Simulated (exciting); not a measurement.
Consider Ba2NCl, space group R-3m.

```cif
data_structure
_symmetry_space_group_name_H-M 'P 1'
_symmetry_Int_Tables_number 1
_cell_length_a 8.0114
_cell_length_b 8.0114
_cell_length_c 8.0114
_cell_angle_alpha 29.891
_cell_angle_beta 29.891
_cell_angle_gamma 29.891
_cell_volume 113.10
loop_
_atom_site_label
_atom_site_type_symbol
_atom_site_fract_x
_atom_site_fract_y
_atom_site_fract_z
_atom_site_occupancy
Ba1 Ba 0.76854 0.76854 0.76854 1
Ba2 Ba 0.23146 0.23146 0.23146 1
Cl3 Cl 0.00000 0.00000 0.00000 1
N4 N 0.50000 0.50000 0.50000 1
```

Absorber: atom 4, with 6 Ba at 2.81 Å (octahedral, site symmetry -3m). Method: exciting, all-electron LAPW+lo, LDA, exchange and screened direct term (singlet BSE), 3×3×3 shifted k points, 62 conduction bands, |G+q| up to 3 bohr⁻¹, full RPA screening with nempty = 94, Lorentzian half width 0.45 eV.

Predict the N K near-edge structure at this level.

Bound core exciton? Undecided on this mesh: the first bright state (over 5 % of the brightest) lies at -0.15 eV from the Kohn–Sham onset; weaker or dark states reach down to -0.67 eV. Maxima (height): 1.1 eV (1.00), 3.8 eV (0.55), 6.8 eV (0.50), 9.1 eV (0.24), 11.1 eV (0.23), 15.6 eV (0.16) and 19.2 eV (0.22).

Energy from the Kohn–Sham onset, core level to the lowest empty state found on the meshes used; Im ε in relative units:

```
E (eV)  Im ε
  -3.5  0.02
  -3.0  0.03
  -2.5  0.04
  -2.0  0.05
  -1.5  0.07
  -1.0  0.10
  -0.5  0.20
   0.0  0.39
   0.5  0.66
   1.0  0.98
   1.5  0.84
   2.0  0.67
   2.5  0.59
   3.0  0.55
   3.5  0.54
   4.0  0.54
   4.5  0.51
   5.0  0.46
   5.5  0.43
   6.0  0.40
   6.5  0.47
   7.0  0.48
   7.5  0.31
   8.0  0.19
   8.5  0.18
   9.0  0.24
   9.5  0.22
  10.0  0.20
  10.5  0.20
  11.0  0.23
  11.5  0.22
  12.0  0.20
  12.5  0.17
  13.0  0.16
  13.5  0.15
  14.0  0.14
  14.5  0.15
  15.0  0.15
  15.5  0.16
  16.0  0.15
  16.5  0.14
  17.0  0.16
  17.5  0.17
  18.0  0.18
  18.5  0.18
  19.0  0.22
  19.5  0.21
  20.0  0.21
  20.5  0.20
  21.0  0.15
  21.5  0.13
```

A mesh of 27 points doesn't converge binding energies, and fine structure above the first lines is partly noise of the mesh. The kernel cutoff is low for a compact core orbital, so the effect of exchange is a lower bound. The zero comes from the shifted mesh, which comes near the band minimum without meeting it. The structure is a Materials Project entry, computed there, and may be a hypothetical form.

Wall times in the study that this comes from, which may hold more runs than are used here (exciting, LDA, LAPW, Ba2NCl, 4 atoms, k-mesh 3×3×3), all on 4 MPI ranks of Intel Xeon at 2.70GHz, shared host:

| run | empty bands | runs | wall time |
| --- | --- | --- | --- |
| SCF | – | 2 | 51 to 62 s each |
| core-level BSE | 62 | 1 | 34 min |

Each time is that of one step. Some steps read the files of earlier runs, which need not all be listed here.

[Banner, clock and machine lines of the logs are left out without a mark of their own.]

[Logs are printed without paths, hosts, clocks, repeated set-up lines and the standing remarks that a program may print on its own settings, such as how far it seeks lower states.]

[Hosts, paths, dates, database ids (printed as entryN), source tags and the programs' standing remarks are cut or masked in the printed files.]
